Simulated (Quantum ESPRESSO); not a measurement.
# Mn2As: cost and accuracy of the k mesh, part 2 of 3

Aim: see how far moments and order energies of Mn2As move with the k mesh, and what each rung costs.

Quantum ESPRESSO 7.5; LDA; plane waves with GBRV 1.5 LDA potentials, no spin-orbit coupling (settings of the first rung).

So far, largest spin moment in the atom's sphere (μB): step 2 (rung 1, start ferro ++++) 3.11; step 4 (rung 2, start ferro ++++) 3.07; step 5 (rung 2, start antiferro ++--) 3.27.

**6. Rung 3, start ferro ++++**

pw.in reads:

```
&CONTROL
  calculation = 'scf'
  prefix = 'pwscf'
  outdir = './tmp'
  pseudo_dir = './pseudo'
  disk_io = 'nowf'
  tprnfor = .true.
  tstress = .true.
/
&SYSTEM
  ibrav = 0
  nat = 6
  ntyp = 2
  ecutwfc = 40
  ecutrho = 280
  nbnd = 53
  occupations = 'smearing'
  smearing = 'fd'
  degauss = 0.00999582
  nspin = 2
  starting_magnetization(1) = 0.2333
  starting_magnetization(2) = 0
/
&ELECTRONS
  conv_thr = 1.2d-08
  electron_maxstep = 150
  mixing_beta = 0.3
/
ATOMIC_SPECIES
Mn     54.9380 mn_lda_v1.5.uspp.F.UPF
As     74.9216 as_lda_v1.uspp.F.UPF
CELL_PARAMETERS bohr
   7.1223777637    0.0000000000    0.0000000000
   0.0000000000    7.1223777637    0.0000000000
   0.0000000000    0.0000000000   11.8637006104
ATOMIC_POSITIONS crystal
Mn      0.0000000000    0.0000000000    0.0000000000
Mn      0.5000000000    0.5000000000    0.0000000000
Mn      0.5000000000    0.0000000000    0.6700000000
Mn      0.0000000000    0.5000000000    0.3300000000
As      0.5000000000    0.0000000000    0.2650000000
As      0.0000000000    0.5000000000    0.7350000000
K_POINTS automatic
6 6 6 0 0 0
```

On the command line:

```console
$ OMP_NUM_THREADS=1 mpirun -n 4 pw.x -nk 4 -in pw.in > pw.out
```

What it wrote:

```text
     [... lines left out ...]
Program PWSCF v.7.5 starts
     [... lines left out ...]
     number of atoms/cell      =            6
     [... lines left out ...]
     number of electrons       =        70.00
     number of Kohn-Sham states=           53
     kinetic-energy cutoff     =      40.0000  Ry
     charge density cutoff     =     280.0000  Ry
     scf convergence threshold =      1.2E-08
     [... lines left out ...]
     16 Sym. Ops., with inversion, found ( 8 have fractional translation)
     [... lines left out ...]
     number of k points=    40  Fermi-Dirac smearing, width (Ry)=  0.0100
     [... lines left out ...]
     iteration # 16     ecut=    40.00 Ry     beta= 0.30
     [... lines left out ...]
     Magnetic moment per site  (integrated on atomic sphere of radius R)
     atom   1 (R=0.275)  charge= 13.3905  magn=  1.9039
     atom   2 (R=0.275)  charge= 13.3905  magn=  1.9039
     atom   3 (R=0.275)  charge= 13.2274  magn=  3.1193
     atom   4 (R=0.275)  charge= 13.2274  magn=  3.1193
     atom   5 (R=0.275)  charge=  2.9010  magn= -0.0814
     atom   6 (R=0.275)  charge=  2.9010  magn= -0.0814
     [... lines left out ...]
     the Fermi energy is    13.2595 ev
!    total energy              =    -924.35527735 Ry
     estimated scf accuracy    <          3.3E-09 Ry
     smearing contrib. (-TS)   =      -0.02454245 Ry
     [... lines left out ...]
     total magnetization       =    10.29 Bohr mag/cell
     absolute magnetization    =    10.81 Bohr mag/cell
     convergence has been achieved in  16 iterations
     [... lines left out ...]
     Total force =     0.023506     Total SCF correction =     0.000168
     [... lines left out ...]
          total   stress  (Ry/bohr**3)                   (kbar)     P=     -184.58
     [... lines left out ...]
```

Elapsed: 62 s, on 4 MPI ranks of Arm Neoverse V2, shared host; peak memory 0.63 GiB; 4.1 min of CPU time.

Numbers from this step:

| Quantity | Value |
| --- | --- |
| magnetization | 10.29 μB |
| final state | ferromagnetic |
| largest moment | 3.119 μB |

**7. Rung 3, start antiferro ++--**

pw.in reads:

```
&CONTROL
  calculation = 'scf'
  prefix = 'pwscf'
  outdir = './tmp'
  pseudo_dir = './pseudo'
  disk_io = 'nowf'
  tprnfor = .true.
  tstress = .true.
/
&SYSTEM
  ibrav = 0
  nat = 6
  ntyp = 3
  ecutwfc = 40
  ecutrho = 280
  nbnd = 46
  occupations = 'smearing'
  smearing = 'fd'
  degauss = 0.00999582
  nspin = 2
  starting_magnetization(1) = 0.2333
  starting_magnetization(2) = -0.2333
  starting_magnetization(3) = 0
/
&ELECTRONS
  conv_thr = 1.2d-08
  electron_maxstep = 150
  mixing_beta = 0.3
/
ATOMIC_SPECIES
Mn1    54.9380 mn_lda_v1.5.uspp.F.UPF
Mn2    54.9380 mn_lda_v1.5.uspp.F.UPF
As     74.9216 as_lda_v1.uspp.F.UPF
CELL_PARAMETERS bohr
   7.1223777637    0.0000000000    0.0000000000
   0.0000000000    7.1223777637    0.0000000000
   0.0000000000    0.0000000000   11.8637006104
ATOMIC_POSITIONS crystal
Mn1     0.0000000000    0.0000000000    0.0000000000
Mn1     0.5000000000    0.5000000000    0.0000000000
Mn2     0.5000000000    0.0000000000    0.6700000000
Mn2     0.0000000000    0.5000000000    0.3300000000
As      0.5000000000    0.0000000000    0.2650000000
As      0.0000000000    0.5000000000    0.7350000000
K_POINTS automatic
6 6 6 0 0 0
```

What it wrote:

```text
     [... lines left out ...]
Program PWSCF v.7.5 starts
     [... lines left out ...]
     number of atoms/cell      =            6
     [... lines left out ...]
     number of electrons       =        70.00
     number of Kohn-Sham states=           46
     kinetic-energy cutoff     =      40.0000  Ry
     charge density cutoff     =     280.0000  Ry
     scf convergence threshold =      1.2E-08
     [... lines left out ...]
     16 Sym. Ops., with inversion, found ( 8 have fractional translation)
     [... lines left out ...]
     number of k points=    40  Fermi-Dirac smearing, width (Ry)=  0.0100
     [... lines left out ...]
     iteration # 17     ecut=    40.00 Ry     beta= 0.30
     [... lines left out ...]
     Magnetic moment per site  (integrated on atomic sphere of radius R)
     atom   1 (R=0.275)  charge= 13.3862  magn=  1.9742
     atom   2 (R=0.275)  charge= 13.3862  magn=  1.9742
     atom   3 (R=0.278)  charge= 13.2630  magn= -3.2570
     atom   4 (R=0.278)  charge= 13.2630  magn= -3.2570
     atom   5 (R=0.275)  charge=  2.9175  magn= -0.0159
     atom   6 (R=0.275)  charge=  2.9175  magn= -0.0159
     [... lines left out ...]
     the Fermi energy is    13.2514 ev
!    total energy              =    -924.37701526 Ry
     estimated scf accuracy    <          4.7E-09 Ry
     smearing contrib. (-TS)   =      -0.02080452 Ry
     [... lines left out ...]
     total magnetization       =    -2.76 Bohr mag/cell
     absolute magnetization    =    11.24 Bohr mag/cell
     convergence has been achieved in  17 iterations
     [... lines left out ...]
     Total force =     0.032280     Total SCF correction =     0.000482
     [... lines left out ...]
          total   stress  (Ry/bohr**3)                   (kbar)     P=     -177.57
     [... lines left out ...]
```

Wall time 61 s (4 MPI ranks); peak memory 0.6 GiB.

Read from the output:

| Property | Result |
| --- | --- |
| magnetization | -2.764 μB |
| final state | ferrimagnetic |
| largest moment | 3.257 μB |

**8. Rung 4, start ferro ++++**

pw.in reads:

```
&CONTROL
  calculation = 'scf'
  prefix = 'pwscf'
  outdir = './tmp'
  pseudo_dir = './pseudo'
  disk_io = 'nowf'
  tprnfor = .true.
  tstress = .true.
/
&SYSTEM
  ibrav = 0
  nat = 6
  ntyp = 2
  ecutwfc = 40
  ecutrho = 280
  nbnd = 53
  occupations = 'smearing'
  smearing = 'fd'
  degauss = 0.00999582
  nspin = 2
  starting_magnetization(1) = 0.2333
  starting_magnetization(2) = 0
/
&ELECTRONS
  conv_thr = 1.2d-08
  electron_maxstep = 150
  mixing_beta = 0.3
/
ATOMIC_SPECIES
Mn     54.9380 mn_lda_v1.5.uspp.F.UPF
As     74.9216 as_lda_v1.uspp.F.UPF
CELL_PARAMETERS bohr
   7.1223777637    0.0000000000    0.0000000000
   0.0000000000    7.1223777637    0.0000000000
   0.0000000000    0.0000000000   11.8637006104
ATOMIC_POSITIONS crystal
Mn      0.0000000000    0.0000000000    0.0000000000
Mn      0.5000000000    0.5000000000    0.0000000000
Mn      0.5000000000    0.0000000000    0.6700000000
Mn      0.0000000000    0.5000000000    0.3300000000
As      0.5000000000    0.0000000000    0.2650000000
As      0.0000000000    0.5000000000    0.7350000000
K_POINTS automatic
8 8 4 0 0 0
```

What it wrote:

```text
     [... lines left out ...]
Program PWSCF v.7.5 starts
     [... lines left out ...]
     number of atoms/cell      =            6
     [... lines left out ...]
     number of electrons       =        70.00
     number of Kohn-Sham states=           53
     kinetic-energy cutoff     =      40.0000  Ry
     charge density cutoff     =     280.0000  Ry
     scf convergence threshold =      1.2E-08
     [... lines left out ...]
     16 Sym. Ops., with inversion, found ( 8 have fractional translation)
     [... lines left out ...]
     number of k points=    45  Fermi-Dirac smearing, width (Ry)=  0.0100
     [... lines left out ...]
     iteration # 15     ecut=    40.00 Ry     beta= 0.30
     [... lines left out ...]
     Magnetic moment per site  (integrated on atomic sphere of radius R)
     atom   1 (R=0.275)  charge= 13.3905  magn=  1.8993
     atom   2 (R=0.275)  charge= 13.3905  magn=  1.8993
     atom   3 (R=0.275)  charge= 13.2277  magn=  3.1117
     atom   4 (R=0.275)  charge= 13.2277  magn=  3.1117
     atom   5 (R=0.275)  charge=  2.9007  magn= -0.0820
     atom   6 (R=0.275)  charge=  2.9007  magn= -0.0820
     [... lines left out ...]
     the Fermi energy is    13.2615 ev
!    total energy              =    -924.35519734 Ry
     estimated scf accuracy    <          9.1E-09 Ry
     smearing contrib. (-TS)   =      -0.02457200 Ry
     [... lines left out ...]
     total magnetization       =    10.26 Bohr mag/cell
     absolute magnetization    =    10.78 Bohr mag/cell
     convergence has been achieved in  15 iterations
     [... lines left out ...]
     Total force =     0.023963     Total SCF correction =     0.000290
     [... lines left out ...]
          total   stress  (Ry/bohr**3)                   (kbar)     P=     -185.34
     [... lines left out ...]
```

Elapsed: 67 s, on 4 MPI ranks; peak memory 0.65 GiB.

Read from the output:

- magnetization: 10.26 μB
- final state: ferromagnetic
- largest moment: 3.112 μB

**9. Rung 4, start antiferro ++--**

pw.in reads:

```
&CONTROL
  calculation = 'scf'
  prefix = 'pwscf'
  outdir = './tmp'
  pseudo_dir = './pseudo'
  disk_io = 'nowf'
  tprnfor = .true.
  tstress = .true.
/
&SYSTEM
  ibrav = 0
  nat = 6
  ntyp = 3
  ecutwfc = 40
  ecutrho = 280
  nbnd = 46
  occupations = 'smearing'
  smearing = 'fd'
  degauss = 0.00999582
  nspin = 2
  starting_magnetization(1) = 0.2333
  starting_magnetization(2) = -0.2333
  starting_magnetization(3) = 0
/
&ELECTRONS
  conv_thr = 1.2d-08
  electron_maxstep = 150
  mixing_beta = 0.3
/
ATOMIC_SPECIES
Mn1    54.9380 mn_lda_v1.5.uspp.F.UPF
Mn2    54.9380 mn_lda_v1.5.uspp.F.UPF
As     74.9216 as_lda_v1.uspp.F.UPF
CELL_PARAMETERS bohr
   7.1223777637    0.0000000000    0.0000000000
   0.0000000000    7.1223777637    0.0000000000
   0.0000000000    0.0000000000   11.8637006104
ATOMIC_POSITIONS crystal
Mn1     0.0000000000    0.0000000000    0.0000000000
Mn1     0.5000000000    0.5000000000    0.0000000000
Mn2     0.5000000000    0.0000000000    0.6700000000
Mn2     0.0000000000    0.5000000000    0.3300000000
As      0.5000000000    0.0000000000    0.2650000000
As      0.0000000000    0.5000000000    0.7350000000
K_POINTS automatic
8 8 4 0 0 0
```

What it wrote:

```text
     [... lines left out ...]
Program PWSCF v.7.5 starts
     [... lines left out ...]
     number of atoms/cell      =            6
     [... lines left out ...]
     number of electrons       =        70.00
     number of Kohn-Sham states=           46
     kinetic-energy cutoff     =      40.0000  Ry
     charge density cutoff     =     280.0000  Ry
     scf convergence threshold =      1.2E-08
     [... lines left out ...]
     16 Sym. Ops., with inversion, found ( 8 have fractional translation)
     [... lines left out ...]
     number of k points=    45  Fermi-Dirac smearing, width (Ry)=  0.0100
     [... lines left out ...]
     iteration # 17     ecut=    40.00 Ry     beta= 0.30
     [... lines left out ...]
     Magnetic moment per site  (integrated on atomic sphere of radius R)
     atom   1 (R=0.275)  charge= 13.3862  magn=  1.9693
     atom   2 (R=0.275)  charge= 13.3862  magn=  1.9693
     atom   3 (R=0.278)  charge= 13.2630  magn= -3.2596
     atom   4 (R=0.278)  charge= 13.2630  magn= -3.2596
     atom   5 (R=0.275)  charge=  2.9176  magn= -0.0163
     atom   6 (R=0.275)  charge=  2.9176  magn= -0.0163
     [... lines left out ...]
     the Fermi energy is    13.2457 ev
!    total energy              =    -924.37690313 Ry
     estimated scf accuracy    <          4.5E-09 Ry
     smearing contrib. (-TS)   =      -0.02100300 Ry
     [... lines left out ...]
     total magnetization       =    -2.78 Bohr mag/cell
     absolute magnetization    =    11.23 Bohr mag/cell
     convergence has been achieved in  17 iterations
     [... lines left out ...]
     Total force =     0.032666     Total SCF correction =     0.000325
     [... lines left out ...]
          total   stress  (Ry/bohr**3)                   (kbar)     P=     -176.86
     [... lines left out ...]
```

Wall time 69 s (4 MPI ranks); peak memory 0.64 GiB; 4.6 min of CPU time.

Read from the output:

```yaml
magnetization: -2.782 μB
final_state: ferrimagnetic
largest_moment: 3.260 μB
```

**10. Rung 5, start ferro ++++**

pw.in reads:

```
&CONTROL
  calculation = 'scf'
  prefix = 'pwscf'
  outdir = './tmp'
  pseudo_dir = './pseudo'
  disk_io = 'nowf'
  tprnfor = .true.
  tstress = .true.
/
&SYSTEM
  ibrav = 0
  nat = 6
  ntyp = 2
  ecutwfc = 40
  ecutrho = 280
  nbnd = 53
  occupations = 'smearing'
  smearing = 'fd'
  degauss = 0.00999582
  nspin = 2
  starting_magnetization(1) = 0.2333
  starting_magnetization(2) = 0
/
&ELECTRONS
  conv_thr = 1.2d-08
  electron_maxstep = 150
  mixing_beta = 0.3
/
ATOMIC_SPECIES
Mn     54.9380 mn_lda_v1.5.uspp.F.UPF
As     74.9216 as_lda_v1.uspp.F.UPF
CELL_PARAMETERS bohr
   7.1223777637    0.0000000000    0.0000000000
   0.0000000000    7.1223777637    0.0000000000
   0.0000000000    0.0000000000   11.8637006104
ATOMIC_POSITIONS crystal
Mn      0.0000000000    0.0000000000    0.0000000000
Mn      0.5000000000    0.5000000000    0.0000000000
Mn      0.5000000000    0.0000000000    0.6700000000
Mn      0.0000000000    0.5000000000    0.3300000000
As      0.5000000000    0.0000000000    0.2650000000
As      0.0000000000    0.5000000000    0.7350000000
K_POINTS automatic
10 10 6 0 0 0
```

What it wrote:

```text
     [... lines left out ...]
Program PWSCF v.7.5 starts
     [... lines left out ...]
     number of atoms/cell      =            6
     [... lines left out ...]
     number of electrons       =        70.00
     number of Kohn-Sham states=           53
     kinetic-energy cutoff     =      40.0000  Ry
     charge density cutoff     =     280.0000  Ry
     scf convergence threshold =      1.2E-08
     [... lines left out ...]
     16 Sym. Ops., with inversion, found ( 8 have fractional translation)
     [... lines left out ...]
     number of k points=    84  Fermi-Dirac smearing, width (Ry)=  0.0100
     [... lines left out ...]
     iteration # 15     ecut=    40.00 Ry     beta= 0.30
     [... lines left out ...]
     Magnetic moment per site  (integrated on atomic sphere of radius R)
     atom   1 (R=0.275)  charge= 13.3905  magn=  1.9009
     atom   2 (R=0.275)  charge= 13.3905  magn=  1.9009
     atom   3 (R=0.275)  charge= 13.2276  magn=  3.1135
     atom   4 (R=0.275)  charge= 13.2276  magn=  3.1135
     atom   5 (R=0.275)  charge=  2.9008  magn= -0.0818
     atom   6 (R=0.275)  charge=  2.9008  magn= -0.0818
     [... lines left out ...]
     the Fermi energy is    13.2614 ev
!    total energy              =    -924.35519831 Ry
     estimated scf accuracy    <          7.1E-09 Ry
     smearing contrib. (-TS)   =      -0.02460502 Ry
     [... lines left out ...]
     total magnetization       =    10.27 Bohr mag/cell
     absolute magnetization    =    10.79 Bohr mag/cell
     convergence has been achieved in  15 iterations
     [... lines left out ...]
     Total force =     0.023855     Total SCF correction =     0.000229
     [... lines left out ...]
          total   stress  (Ry/bohr**3)                   (kbar)     P=     -185.01
     [... lines left out ...]
```

It took 2 min on 4 MPI ranks; peak memory 0.81 GiB.

This step gave:

```yaml
magnetization: 10.27 μB
final_state: ferromagnetic
largest_moment: 3.114 μB
```

**11. Rung 5, start antiferro ++--**

pw.in reads:

```
&CONTROL
  calculation = 'scf'
  prefix = 'pwscf'
  outdir = './tmp'
  pseudo_dir = './pseudo'
  disk_io = 'nowf'
  tprnfor = .true.
  tstress = .true.
/
&SYSTEM
  ibrav = 0
  nat = 6
  ntyp = 3
  ecutwfc = 40
  ecutrho = 280
  nbnd = 46
  occupations = 'smearing'
  smearing = 'fd'
  degauss = 0.00999582
  nspin = 2
  starting_magnetization(1) = 0.2333
  starting_magnetization(2) = -0.2333
  starting_magnetization(3) = 0
/
&ELECTRONS
  conv_thr = 1.2d-08
  electron_maxstep = 150
  mixing_beta = 0.3
/
ATOMIC_SPECIES
Mn1    54.9380 mn_lda_v1.5.uspp.F.UPF
Mn2    54.9380 mn_lda_v1.5.uspp.F.UPF
As     74.9216 as_lda_v1.uspp.F.UPF
CELL_PARAMETERS bohr
   7.1223777637    0.0000000000    0.0000000000
   0.0000000000    7.1223777637    0.0000000000
   0.0000000000    0.0000000000   11.8637006104
ATOMIC_POSITIONS crystal
Mn1     0.0000000000    0.0000000000    0.0000000000
Mn1     0.5000000000    0.5000000000    0.0000000000
Mn2     0.5000000000    0.0000000000    0.6700000000
Mn2     0.0000000000    0.5000000000    0.3300000000
As      0.5000000000    0.0000000000    0.2650000000
As      0.0000000000    0.5000000000    0.7350000000
K_POINTS automatic
10 10 6 0 0 0
```

What it wrote:

```text
     [... lines left out ...]
Program PWSCF v.7.5 starts
     [... lines left out ...]
     number of atoms/cell      =            6
     [... lines left out ...]
     number of electrons       =        70.00
     number of Kohn-Sham states=           46
     kinetic-energy cutoff     =      40.0000  Ry
     charge density cutoff     =     280.0000  Ry
     scf convergence threshold =      1.2E-08
     [... lines left out ...]
     16 Sym. Ops., with inversion, found ( 8 have fractional translation)
     [... lines left out ...]
     number of k points=    84  Fermi-Dirac smearing, width (Ry)=  0.0100
     [... lines left out ...]
     iteration # 17     ecut=    40.00 Ry     beta= 0.30
     [... lines left out ...]
     Magnetic moment per site  (integrated on atomic sphere of radius R)
     atom   1 (R=0.275)  charge= 13.3862  magn=  1.9711
     atom   2 (R=0.275)  charge= 13.3862  magn=  1.9711
     atom   3 (R=0.278)  charge= 13.2630  magn= -3.2584
     atom   4 (R=0.278)  charge= 13.2630  magn= -3.2584
     atom   5 (R=0.275)  charge=  2.9175  magn= -0.0162
     atom   6 (R=0.275)  charge=  2.9175  magn= -0.0162
     [... lines left out ...]
     the Fermi energy is    13.2472 ev
!    total energy              =    -924.37692344 Ry
     estimated scf accuracy    <          3.4E-09 Ry
     smearing contrib. (-TS)   =      -0.02097271 Ry
     [... lines left out ...]
     total magnetization       =    -2.78 Bohr mag/cell
     absolute magnetization    =    11.24 Bohr mag/cell
     convergence has been achieved in  17 iterations
     [... lines left out ...]
     Total force =     0.032478     Total SCF correction =     0.000378
     [... lines left out ...]
          total   stress  (Ry/bohr**3)                   (kbar)     P=     -177.09
     [... lines left out ...]
```

It took 2 min on 4 MPI ranks; peak memory 0.76 GiB.

Read from the output:

| Quantity | Value |
| --- | --- |
| magnetization | -2.775 μB |
| final state | ferrimagnetic |
| largest moment | 3.258 μB |

[end of part 2 of 3]

[Logs and program files are shortened in this print: banners, set-up blocks, solver, clock and traceback lines can be left out without a mark of their own.]

[Logs are printed without paths, hosts, clocks, repeated set-up lines and the standing remarks that a program may print on its own settings, such as how far it seeks lower states.]

[Hosts, paths, dates, database ids (printed as entryN), source tags and the programs' standing remarks are cut or masked in the printed files.]

[Where a cell is said to come from a database of computed structures, the database is the Materials Project.]
